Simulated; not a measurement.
**TlCl (Pm-3m): from the cell to its phonons**

Wanted: phonon frequencies of TlCl (Pm-3m) and what follows from them.

Calculated with an electronic-structure code; DFT PBE, scalar-relativistic, plane waves, PAW.

This is a report of a sequence of runs, with most program output left out.

The database entry behind the starting cell differs from later determinations by our own check (0.1 to 0.3 % short, probably kX units), so it need not match the best structure at ambient conditions.

## (1) Set-up

The structure is cubic, space group Pm-3m (No. 221). Conventional cell: a = 3.834 Å, b = 3.834 Å, c = 3.834 Å, α = 90.00°, β = 90.00°, γ = 90.00°. Nearest to Tl lie 8 Cl at 3.32 Å. Cl has 8 Tl at 3.32 Å nearest. Farther neighbours and most contacts between anions are not listed.

## (2) Bringing the structure to rest

The cell and atoms are relaxed, since residual forces and stress would shift the frequencies.

input.yaml reads:

```yaml
crystal:
  lattice:
    - [3.834, 0.0, 0.0]
    - [0.0, 3.834, 0.0]
    - [0.0, 0.0, 3.834]
  atoms:
    - { symbol: Tl, position: [0.0, 0.0, 0.0] }
    - { symbol: Cl, position: [0.5, 0.5, 0.5] }
kpoints:
  mp_grid: { grid: [6, 6, 6] }
hamiltonian:
  xc: pbe
scf:
  occupations: { method: gaussian, width: 0.02 }
output:
  forces: true
  stress: true
  eigenvalues: true
  write_density: true
  write_potential: true
  elf: true
  volumetric_format: npy
relax:
  adjacent_minimum: "off"
  f_tol: 0.005
  max_steps: 80
  cell: { stress_tol: 0.05 }
```

Started as:

```sh
$ dft run input.yaml --threads 4 --pin off --max-ram 7168MiB --backend cpu --events-out ev --progress --plain --runs-dir out
```

The job ended after 1.7 s (4 threads of Arm Neoverse V1, shared host; peak memory 0.33 GiB).

The steps of the relaxation:

| step | energy less that of the first step (eV) | largest force component (eV/Å) | pressure (GPa) | volume (Å³) |
| --- | --- | --- | --- | --- |
| 1 | 0.0000 | 0.0000 | 1.29 | 56.36 |
| 2 | -0.0093 | 0.0000 | 0.48 | 58.11 |
| 3 | -0.0109 | 0.0000 | 0.05 | 59.20 |
| 4* | -0.0113 | 0.0000 | 0.04 | 59.20 |

Relaxation steps marked * repeat the geometry before them on a plane-wave basis chosen anew for their cell, so energy and pressure can jump there.

Forces are held to the 48 operations that the run works with; a distortion that breaks them can't arise in this run.

| conventional cell, symmetrised | before | after | change |
| --- | --- | --- | --- |
| a (Å) | 3.834 | 3.897 | +1.7 % |
| b (Å) | 3.834 | 3.897 | +1.7 % |
| c (Å) | 3.834 | 3.897 | +1.7 % |
| volume (Å³/atom) | 28.18 | 29.60 | +5.0 % |

Final coordinates:

```xyz
2
Lattice="3.8975 0.0000 0.0000 0.0000 3.8975 0.0000 0.0000 0.0000 3.8975" Properties=species:S:1:pos:R:3 pbc="T T T"
Tl    0.0000    0.0000    0.0000
Cl    1.9487    1.9487    1.9487
```

This step gave:

| Quantity | Value |
| --- | --- |
| pressure | 0.04475 GPa |
| gap on the k-mesh | 2.193 eV |
| volume per atom | 29.60 Å³ |
| direct gap on mesh | 2.193 eV |

Electrostatic potential energy in the ac plane at fractional y = 0.500, with atoms of Cl within 0.2 Å of it. With pseudopotentials it is smooth inside the atoms' cores, unlike the true potential.

Ten even steps from '_' (-44 eV) to '@' (11 eV), each cell a mean:
```
@@@@@@@@@@@@@@@@@@@@@@@@@@@@
@@@@@@@@@@@@@@@@@@@@@@@@@@@@
@@@@@@@@@@@@@@@@@@@@@@@@@@@@
@@@@@@@@@@%%######@@@@@@@@@@
@@@@@@@@%%++--::==**@@@@@@@@
@@@@@@@@##::______==##@@@@@@
@@@@@@@@**..______::##@@@@@@
@@@@@@@@**::______--##@@@@@@
@@@@@@@@%%==::..::++%%@@@@@@
@@@@@@@@@@%%****##%%@@@@@@@@
@@@@@@@@@@@@@@@@@@@@@@@@@@@@
@@@@@@@@@@@@@@@@@@@@@@@@@@@@
@@@@@@@@@@@@@@@@@@@@@@@@@@@@
@@@@@@@@@@@@@@@@@@@@@@@@@@@@
```
Columns run along a (3.9 Å; values clipped at the 3rd and 97th percentile), rows up along c (3.9 Å). Atoms in or near the plane, at fractional coordinates: Cl at (0.50, 0.50).

ELF in the ac plane at fractional y = 0.500, with atoms of Cl within 0.2 Å of it. It is the smooth field of the valence electrons, not physical close to the nuclei.

Values, 14 rows by 14 columns, each cell a mean:
```
0.03 0.03 0.03 0.03 0.04 0.07 0.09 0.10 0.09 0.06 0.04 0.03 0.03 0.03
0.03 0.03 0.03 0.07 0.16 0.30 0.39 0.42 0.37 0.25 0.12 0.05 0.03 0.03
0.02 0.03 0.08 0.23 0.47 0.66 0.73 0.75 0.72 0.61 0.40 0.17 0.05 0.03
0.02 0.05 0.20 0.49 0.72 0.82 0.85 0.86 0.85 0.80 0.67 0.40 0.12 0.04
0.03 0.08 0.37 0.68 0.83 0.86 0.85 0.83 0.85 0.86 0.80 0.61 0.25 0.06
0.03 0.13 0.51 0.78 0.86 0.83 0.69 0.58 0.73 0.85 0.85 0.72 0.37 0.09
0.03 0.15 0.55 0.80 0.86 0.78 0.49 0.29 0.58 0.83 0.86 0.75 0.42 0.10
0.03 0.14 0.53 0.78 0.86 0.82 0.63 0.49 0.69 0.85 0.85 0.73 0.39 0.09
0.03 0.10 0.43 0.73 0.84 0.86 0.82 0.78 0.83 0.86 0.82 0.66 0.30 0.07
0.02 0.06 0.25 0.56 0.76 0.84 0.86 0.86 0.86 0.83 0.72 0.47 0.16 0.04
0.02 0.03 0.10 0.30 0.56 0.73 0.78 0.80 0.78 0.68 0.49 0.23 0.07 0.03
0.02 0.03 0.04 0.10 0.25 0.43 0.53 0.55 0.51 0.37 0.20 0.08 0.03 0.03
0.03 0.03 0.03 0.03 0.06 0.10 0.14 0.15 0.13 0.08 0.05 0.03 0.03 0.03
0.03 0.03 0.02 0.02 0.02 0.03 0.03 0.03 0.03 0.03 0.02 0.02 0.03 0.03
```
Columns run along a (3.9 Å), rows up along c (3.9 Å). Atoms in or near the plane, at fractional coordinates: Cl at (0.50, 0.50).

Valence density in the ac plane at fractional y = 0.500, with atoms of Cl within 0.2 Å of it. It is the smooth field of the valence electrons, not physical close to the nuclei.

Ten even steps from '0' (0.0 e/Å³) to '9' (1.7 e/Å³), each cell a mean:
```
00000000000000
00000000000000
00000111100000
00001344421000
00013689852000
00025986984100
00026950694100
00025975884100
00013799963100
00001356531000
00000122210000
00000000000000
00000000000000
00000000000000
```
Columns run along a (3.9 Å), rows up along c (3.9 Å). Atoms in or near the plane, at fractional coordinates: Cl at (0.50, 0.50).

In this step the volume went from 28.18 to 29.60 Å³/atom.

## (3) Relaxing to small forces for the phonons

Phonons need a cell at rest on their own settings, so the relaxation is repeated with tight tolerances on forces and stress, using the mesh and the filling of the phonon run that follows.

input.yaml reads:

```yaml
crystal:
  lattice:
    - [3.8974809113, 0.0, 0.0]
    - [0.0, 3.8974809113, 0.0]
    - [0.0, 0.0, 3.8974809113]
  atoms:
    - { symbol: Tl, position: [0.0, 0.0, 0.0] }
    - { symbol: Cl, position: [0.5, 0.5, 0.5] }
kpoints:
  mp_grid: { grid: [6, 6, 6] }
hamiltonian:
  xc: pbe
scf:
  occupations: { method: fixed }
output:
  forces: true
  stress: true
  eigenvalues: true
relax:
  adjacent_minimum: "off"
  f_tol: 0.001
  max_steps: 60
  cell: { stress_tol: 0.01 }
```

It took 1.6 s on 4 threads; peak memory 0.32 GiB.

Little changed from the start: no atom moved by 0.005 Å and no cell edge by 0.1 %.

Numbers from this step:

| Quantity | Value |
| --- | --- |
| pressure | 3.16e-4 GPa |
| gap on the k-mesh | 2.198 eV |
| volume per atom | 29.66 Å³ |
| direct gap on mesh | 2.198 eV |

The forces vanish by symmetry and the pressure is 0.000 GPa, within the tolerances set. The cell now holds 29.66 Å³/atom.

## (4) Linear response at the zone centre

The zone centre is the only wavevector solved here; it holds the modes that light can see, as far as symmetry allows. The response to a homogeneous field gives the Born charges and the dielectric tensor.

input.yaml, the sections that differ from step 3:

```yaml
crystal:
  lattice:
    - [3.9000797558, 0.0, 0.0]
    - [0.0, 3.9000797558, 0.0]
    - [0.0, 0.0, 3.9000797558]
  atoms:
    - { symbol: Tl, position: [0.0, 0.0, 0.0] }
    - { symbol: Cl, position: [0.5, 0.5, 0.5] }
output:
  eigenvalues: true
phonons:
  method: dfpt
  dielectric: true
  rigid_motions: translations
# kpoints, hamiltonian, scf: as in step 3
# relax: removed
```

Run time: 7.5 s. Hardware: 4 threads; peak memory 0.45 GiB; 26 s of CPU time.

This step gave:

```
sum-rule residual before enforcement                    : 1.94e-4 eV/Å²
miss of the charge sum rule                             : 0.004021 e
estimated error of the dielectric tensor                : 0.01790
estimated error of the Born charges                     : 0.01690 e
point group                                             : m-3m
highest optical mode at the zone centre (no LO-TO term) : 18.09 cm⁻¹
lowest optical zone-centre mode                         : 18.09 cm⁻¹
mean high-frequency dielectric constant                 : 5.047
largest Born charge (third of the trace)                : 1.985 e
mean static dielectric constant                         : 335.7
top of the zone-centre spectrum with the field          : 147.5 cm⁻¹
```

Without the LO-TO term. Patterns of degenerate modes are one choice out of their space. Modes at Γ, with each element's share of the kinetic energy:

| mode | frequency (cm⁻¹) | symmetry | Tl % | Cl % |
| --- | --- | --- | --- | --- |
| 1 | 0.0 | acoustic | 85 | 15 |
| 2 | 0.0 | acoustic | 85 | 15 |
| 3 | 0.0 | acoustic | 85 | 15 |
| 4 | 18.1 | T1u | 15 | 85 |
| 5 | 18.1 | T1u | 15 | 85 |
| 6 | 18.1 | T1u | 15 | 85 |

Displacements in mode 5 (18.1 cm⁻¹), the largest set to 1:
```
Tl1  0.00  0.00 -0.17
Cl2  0.00  0.00  1.00
```

Optical modes at the zone centre, without and with the macroscopic field of the longitudinal modes; each column is sorted by frequency, so a row need not hold one and the same mode. Modes with and without the field, by row:

| rank among optical modes | no field (cm⁻¹) | q along (1, 0, 0) (cm⁻¹) |
| --- | --- | --- |
| 1 | 18.1 | 18.1 |
| 2 | 18.1 | 18.1 |
| 3 | 18.1 | 147.5 |

Born charge (rows field, columns displacement) (e), principal values of the symmetric part by kind of site:

| atom | atoms with these values | low | middle | high | mean |
| --- | --- | --- | --- | --- | --- |
| Tl1 | 1 | 1.98 | 1.98 | 1.98 | 1.98 |
| Cl2 | 1 | -1.98 | -1.98 | -1.98 | -1.98 |

In full for Cl2:

```
-1.98  0.00  0.00
 0.00 -1.98  0.00
 0.00  0.00 -1.98
```

High-frequency dielectric tensor:

```
5.05 0.00 0.00
0.00 5.05 0.00
0.00 0.00 5.05
```

Static dielectric tensor (ions relaxed, fixed cell):

```
335.7   0.0   0.0
  0.0 335.7   0.0
  0.0   0.0 335.7
```

Transverse modes. Infrared lines, with heights relative to the strongest:

| position (cm⁻¹) | label | relative intensity |
| --- | --- | --- |
| 18 | T1u | 100 |

Before it was imposed, the acoustic sum rule was missed by 1.9e-4 eV/Å² and the charge sum rule by 0.0040 e. Small misses are needed for a sound result but don't prove that mesh and cutoff are converged. The lowest optical mode is real, 18.1 cm⁻¹.

The log warns of the k mesh: “the force constants stand on the 6×6×6 k-mesh, whose period is 11.30 times the interband length at k = (0.0000, 0.0000, -0.5000), direct gap 2.198 eV, under 14: take them and everything formed from them as unconverged”.

## (5) Summary of results

```
space group after relaxation (within 0.01 Å)            : Pm-3m
volume per atom                                         : 29.7 Å³
gap on the k-mesh                                       : 2.20 eV
highest optical mode at the zone centre (no LO-TO term) : 18.1 cm⁻¹
top of the zone-centre spectrum with the field          : 148 cm⁻¹
lowest optical zone-centre mode                         : 18.1 cm⁻¹
mean high-frequency dielectric constant                 : 5.05
mean static dielectric constant                         : 336
largest Born charge (third of the trace)                : 1.98 e
imaginary modes at Γ (the only wavevector solved)       : none
```

**Reading.** The structure is stable against zone-centre distortions, since no mode there is imaginary; other wavevectors were not solved, so zone-boundary instabilities are untested. Without the field, the optical modes at Γ form one degenerate level at 18 cm⁻¹. No dispersion was computed. The highest mode in this list at Γ, 18.1 cm⁻¹, is mostly motion of Cl (85 % of the kinetic energy). With the macroscopic field of the longitudinal modes the top of the zone-centre spectrum lies at 148 cm⁻¹, against 18 cm⁻¹ without it. Lattice motion raises the mean dielectric constant from 5.047 to 335.7. The strongest infrared line is at 18 cm⁻¹. With the field response the log warns that the k mesh is coarse for the force constants too, so the frequencies may not be converged. Spin-orbit coupling is left out, which can matter for the heavy elements here. These are harmonic frequencies at zero temperature: anharmonic shifts, linewidths and thermal expansion are left out.

[Logs are printed without paths, hosts, clocks, repeated set-up lines and the standing remarks that a program may print on its own settings, such as how far it seeks lower states.]

[Hosts, paths, dates, database ids (printed as entryN), source tags and the programs' standing remarks are cut or masked in the printed files.]
